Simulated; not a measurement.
# MgH2 (Pbcn): V_H, q = 0, part 2 of 2

Wanted: the geometry of V_H at charge 0 in MgH2 (Pbcn), and the states that it brings. We take a cell of 96 host atoms with 1 H taken out.

Plane-wave PAW DFT, r2SCAN; relaxation and single points of a defect supercell.

So far: The starting structure; Geometry, r2SCAN.

### 3. Single point

Level of this step: plane-wave PAW DFT, r2SCAN; single point of a neutral defect supercell on the structure relaxed with r2SCAN.

Defect states can disperse in a cell of this size, so the energy is taken again at a 2×2×2 shifted mesh, on the relaxed structure. This run also reports how far each state near the gap is spread, and the spin density at the nuclei.

The sampling is now a 2×2×2 shifted mesh.

Contents of q0_M1.point/input.yaml:

```yaml
crystal:
  checkpoint: "../q0_M1.relax.run"
  host: checkpoint
basis:
  ecutwfc: 500
  xc_grid: 2
hamiltonian:
  xc: r2scan
kpoints:
  mp_grid: { grid: [2, 2, 2], shift: [0.5, 0.5, 0.5] }
magnetization:
  spin_polarized: true
  initial_magnetization: 1
  spin_locking: { lock_magnetization: hard }
scf:
  occupations: { method: fermi_dirac, width: 0.01 }
  max_iter: 100
output:
  forces: true
  eigenvalues: true
  charged_corrections:
    epsilon: [4.21, 4.31, 4.31]
    static_epsilon: [11.71, 11.32, 11.39]
    defect_position: [0.636154, 0.445534, 0.540094]
  eigenstates: { localisation: true }
  populations: true
  efg: {}
checkpoint:
  read: "../q0_M1.relax.run"
  write: "../q0_M1.point.run"
  compress: false
  write_wavefunctions: false
  write_every: 100000
```

On the command line:

```console
$ dft run input.yaml --threads 4 --pin off --max-ram 6594MiB --backend cpu --events-out ev --progress --plain --runs-dir out
```

Numbers of over 12 decimals in the logs are rounded to 6 here.

The log of the run:

```text
[...]
crystal.checkpoint: the structure is that of <dir>, a `relax` run, at its step 4: its result, under r2scan at a charge of 0 e; 95 atoms read, 0 with a starting moment; crystal.structure_sha256 for this input is
[...]
Crystal: 95 atoms, lattice volume = 948.572 Å³
Basis set: ecut = 500 eV, 24133 PW (Γ), exchange–correlation on 144×160×144 points (8 copies of the dense FFT grid, shifted against one another)
Bands: 287, of which v1, the nominal top of the filled ones, is band 192 counted from 1 (191 counted from 0)
Symmetry: 1 space group operations
[...]
k-points: 4 of 8 (time reversal used)
[...]
Stability of the state it starts from, as read at its close in the collinear treatment: not read, because the mixer in use, unlike msr1, does not test its closes by its own steps (another_mixer); its run was given moments
Starting moments: Σ|m| = 1 μB on 95 of 95 sites; this step starts from the density that it was given
[...]
SCF iter  10: F=-62673.412169 eV  HF=-62673.412169 eV  |F-HF|=1.67e-9  |Δ(HF+E_count)|=   3.60e-9  Δρ=3.18e-7 (↑3.08e-7 ↓3.18e-7)  dr2=2.26e-9  dr2_τ=3.51e-11  dr2_m=4.08e-11  M=1.000 μB ∫|m|=1.072 μB  ethr=1.86e-12  ⟨swp⟩=2.6  Hψ=3946  notcnv=0
SCF 1 converged in 10 iterations: F = -62673.412169 eV  dr2 = 2.26e-9
[...]
this state was not tested for a lower state beside it, because the mixer in use, unlike msr1, does not test its closes by its own steps (another_mixer; see scf.mixing.algorithm and scf.lower_state_search)
SCF converged after 10 iterations
Magnetization: 1.0000 μB (192.0000 up, 191.0000 down)
Absolute magnetization: 1.0711 μB (∫|ρ↑−ρ↓|, with the PAW one-centre terms)
[...]
Per-site moments (μB) at R_I (Å): [(0.000555516, 0.786432), (0.000256394, 0.787047), (0.000221657, 0.786131), [... 92 left out ...]
Free energy (F): -62673.412169 eV
[...]
Internal energy: -62673.412169 eV  (E = F + TS)
E sigma→0 (E₀):  -62673.412169 eV
Fermi energy:    4.913668 (↑ 5.355117, ↓ 3.679113) eV
[...]
--- Forces (eV/Å), atoms counted from 1 ---
  atom   1  Mg    -0.00060044    -0.00453870     0.01207485
  atom   2  Mg     0.00103179     0.01022684    -0.00029608
  [... 4 atoms left out ...]
  atom   7  H     -0.01613015    -0.00741148     0.01536766
  [... 41 atoms left out ...]
  atom  49  Mg    -0.00220757    -0.01481436    -0.01484026
  [... 12 atoms left out ...]
  atom  62  Mg    -0.01418761     0.01314431    -0.00053049
  [... 2 atoms left out ...]
  atom  65  H      0.00920218     0.00510048    -0.00224371
  [... 3 atoms left out ...]
  atom  69  H      0.01583605    -0.00051271    -0.01043473
  [... 10 atoms left out ...]
  atom  80  H      0.01024489    -0.01301349     0.01616727
  [... 2 atoms left out ...]
  atom  83  H     -0.01341084    -0.00956325    -0.01228232
  [... 2 atoms left out ...]
  atom  86  Mg     0.00511754     0.02184587     0.00390365
  [... 6 atoms left out ...]
  atom  93  H      0.01710444     0.01416902    -0.01082787
  [... 1 atom left out ...]
  atom  95  H     -0.01509247    -0.01044949    -0.00618305
  max |Σ_I F_I| component: 1.07e-3 eV/Å
--- PAW observables at the nuclei: V_zz in 10²¹ V/m², potentials from the cell's mean, atoms counted from 1 ---
  [... 12 lines on atoms farther from the defect left out ...]
  atom   7  H  V_zz =    -0.527633   η = 0.7084   by run symmetry: allowed
            electrostatic potential = -39.506926 V   contact ρ = 2.989370 e/Å³   contact ρ_s (e/Å³): all electrons +0.022418, valence +0.022603
  [... 82 lines on atoms farther from the defect left out ...]
  atom  49  Mg V_zz =    +0.573647   η = 0.8062   by run symmetry: allowed
[...]
atom  62  Mg V_zz =    +0.789633   η = 0.3955   by run symmetry: allowed
[...]
atom  65  H  V_zz =    -0.539522   η = 0.6888   by run symmetry: allowed
[...]
atom  69  H  V_zz =    -0.520989   η = 0.7109   by run symmetry: allowed
[...]
atom  80  H  V_zz =    -0.506536   η = 0.4767   by run symmetry: allowed
[...]
atom  83  H  V_zz =    -0.516096   η = 0.7712   by run symmetry: allowed
[...]
atom  86  Mg V_zz =    +0.518326   η = 0.7002   by run symmetry: allowed
[...]
atom  93  H  V_zz =    -0.531415   η = 0.7285   by run symmetry: allowed
[...]
atom  95  H  V_zz =    -0.525034   η = 0.6822   by run symmetry: allowed
[...]
--- Band table (eV; the first three rows and the last of 8) ---
[...]
[... further k-points left out ...]
--- Löwdin populations: 95 sites ---
  site symbol       q [e]    m [muB]
     0     Mg      8.5220     0.0005
     1     Mg      8.5221     0.0006
  [... 4 atoms left out ...]
     6      H      1.7046     0.0115
  [... 41 atoms left out ...]
    48     Mg      8.6502     0.1502
  [... 12 atoms left out ...]
    61     Mg      8.6896     0.2107
  [... 2 atoms left out ...]
    64      H      1.6993     0.0098
  [... 3 atoms left out ...]
    68      H      1.7002     0.0125
  [... 10 atoms left out ...]
    79      H      1.6971     0.0241
  [... 2 atoms left out ...]
    82      H      1.7013     0.0095
  [... 2 atoms left out ...]
    85     Mg      8.6117     0.0911
  [... 6 atoms left out ...]
    92      H      1.7015     0.0126
  [... 1 atom left out ...]
    94      H      1.7015     0.0073
  spilling = 0.006485 (of n_electrons = 383.000000)
```

Run time: 6.4 min. Hardware: 4 threads of Arm Neoverse V1, shared host; peak memory 4.8 GiB; 25 min of CPU time.

Under r2SCAN at a 2×2×2 shifted mesh the largest force component on this structure is 0.02 eV/Å.

States next to the filling edge at the first k-point, on the run's own zero (eigenstates.tsv). The participation number counts the atoms that a state is spread over, of 95; bands count from 0.

| spin | band | energy (eV) | occupation | participation | largest share on | share |
| --- | --- | --- | --- | --- | --- | --- |
| down | 185 | 1.438 | 1.00 | 42.6 | H8 | 0.06 |
| down | 186 | 1.463 | 1.00 | 50.4 | H17 | 0.04 |
| down | 187 | 1.530 | 1.00 | 49.5 | H83 | 0.05 |
| down | 188 | 1.549 | 1.00 | 52.8 | H66 | 0.04 |
| down | 189 | 1.632 | 1.00 | 47.8 | H79 | 0.04 |
| down | 190 | 1.659 | 1.00 | 52.7 | H95 | 0.03 |
| down | 191 | 5.713 | 0.00 | 15.3 | Mg62 | 0.16 |
| down | 192 | 6.606 | 0.00 | 92.5 | H88 | 0.01 |
| down | 193 | 6.802 | 0.00 | 93.4 | H48 | 0.01 |
| down | 194 | 7.007 | 0.00 | 91.3 | H89 | 0.02 |
| down | 195 | 7.101 | 0.00 | 90.7 | H78 | 0.02 |
| up | 186 | 1.448 | 1.00 | 53.1 | H17 | 0.03 |
| up | 187 | 1.516 | 1.00 | 48.5 | H83 | 0.05 |
| up | 188 | 1.536 | 1.00 | 50.2 | H18 | 0.04 |
| up | 189 | 1.620 | 1.00 | 46.8 | H79 | 0.05 |
| up | 190 | 1.648 | 1.00 | 53.4 | H60 | 0.03 |
| up | 191 | 4.133 | 1.00 | 10.9 | Mg62 | 0.20 |
| up | 192 | 6.579 | 0.00 | 92.8 | Mg62 | 0.01 |
| up | 193 | 6.780 | 0.00 | 93.4 | H83 | 0.01 |
| up | 194 | 6.976 | 0.00 | 92.4 | Mg49 | 0.02 |
| up | 195 | 7.077 | 0.00 | 91.2 | H33 | 0.01 |
| up | 196 | 7.143 | 0.00 | 92.4 | H93 | 0.01 |

Under r2SCAN at the first k-point of a 2×2×2 shifted mesh, the highest filled state is spin up, spread over 11 of 95 atoms, and the lowest empty one, 1.58 eV above it, is spin down, spread over 15 of 95 atoms.

Löwdin populations of the atoms near the centre, and their excess over far atoms of the same element, which can also hold differences between inequivalent host sites (the log counts sites from 0):

| atom | distance from the centre (Å) | electrons | excess |
| --- | --- | --- | --- |
| Mg62 | 1.89 | 8.690 | 0.168 |
| Mg49 | 1.94 | 8.650 | 0.128 |
| Mg86 | 2.02 | 8.612 | 0.090 |
| H80 | 2.46 | 1.697 | -0.008 |
| H65 | 2.62 | 1.699 | -0.006 |
| H93 | 2.69 | 1.702 | -0.003 |
| H69 | 2.70 | 1.700 | -0.005 |
| H83 | 2.71 | 1.701 | -0.004 |

The atoms' spheres hold 0.19 of the 1 μB, none over 0.02 μB.

Isotropic hyperfine couplings from the contact spin densities (Fermi contact term with core polarisation, no dipolar part), the largest:

| atom | isotope | distance from the centre (Å) | contact spin density (e/Å³) | A (MHz) |
| --- | --- | --- | --- | --- |
| Mg62 | 25Mg | 1.89 | 1.34 | -54.5 |
| Mg49 | 25Mg | 1.94 | 0.958 | -38.9 |
| H80 | 1H | 2.46 | 0.0353 | 23.4 |
| H65 | 1H | 2.62 | 0.0315 | 20.8 |
| H93 | 1H | 2.69 | 0.0309 | 20.4 |
| H69 | 1H | 2.70 | 0.0309 | 20.4 |
| Mg86 | 25Mg | 2.02 | 0.434 | -17.6 |
| H33 | 1H | 2.84 | 0.0236 | 15.6 |
| H7 | 1H | 2.80 | 0.0224 | 14.8 |
| H95 | 1H | 2.73 | 0.0206 | 13.6 |

From the caveats of place-levels on the r2SCAN run of this state at a 2×2×2 shifted mesh, each cut to its opening words:

- charge 0 (1 μB): its displacements don't fall off away from the defect: farther atoms stand 0.013 Å off the host's places
- charge 0 (1 μB): flagged: stability check not made

### 4. Results

| Property | Result |
| --- | --- |
| charge | 0 |
| total moment | 1.00 μB, locked in the input |
| energy gained in the first finished relaxation of this state as set up | 0.24 eV, from the randomly displaced start |
| largest displacement from the ideal sites | 0.03 Å |
| atoms nearest to the centre | Mg 1.89, Mg 1.94, Mg 2.02, H 2.46, H 2.62, H 2.69, H 2.70, H 2.71, H 2.73 Å |
| highest filled state at the first k-point | spin up, spread over 11 of 95 atoms |
| lowest empty state at the first k-point | 1.58 eV above it, spin down, spread over 15 of 95 atoms |
| largest contact hyperfine coupling | -54 MHz (25Mg, Mg62) |

In words: At charge 0 the cell relaxes by 0.24 eV from its start (a figure that depends in part on that start) in its first finished relaxation; after the last one (r2SCAN) atoms stand up to 0.03 Å from the ideal sites; at the first k-point the highest filled state is spread over 11 of 95 atoms and the lowest empty one lies 1.58 eV above it. place-levels (r2SCAN) holds charge 0 at 1 μB, and puts (+1/0) at 2.68 eV and (0/−1) at 3.40 eV above the valence top, with a gap of 4.29 eV. The energy fell by 0.237 eV from the randomly displaced start; against the sites as typed, H80 ends farthest off, by 0.03 Å, once the mean shift is taken out. What this leaves open: the images are only 9.0 Å apart; r2SCAN makes the gap too small and tends to spread out bound carriers.

[Logs are printed without paths, hosts, clocks, repeated set-up lines and the standing remarks that a program may print on its own settings, such as how far it seeks lower states.]

[Hosts, paths, dates, database ids (printed as entryN), source tags and the programs' standing remarks are cut or masked in the printed files.]

[A defect's name tells the site on which it was built; relaxed atoms can leave that site.]

[For some hosts the program warned that the k-mesh of the response run may be too coarse for force constants and the static dielectric constant; such warnings are not shown here.]
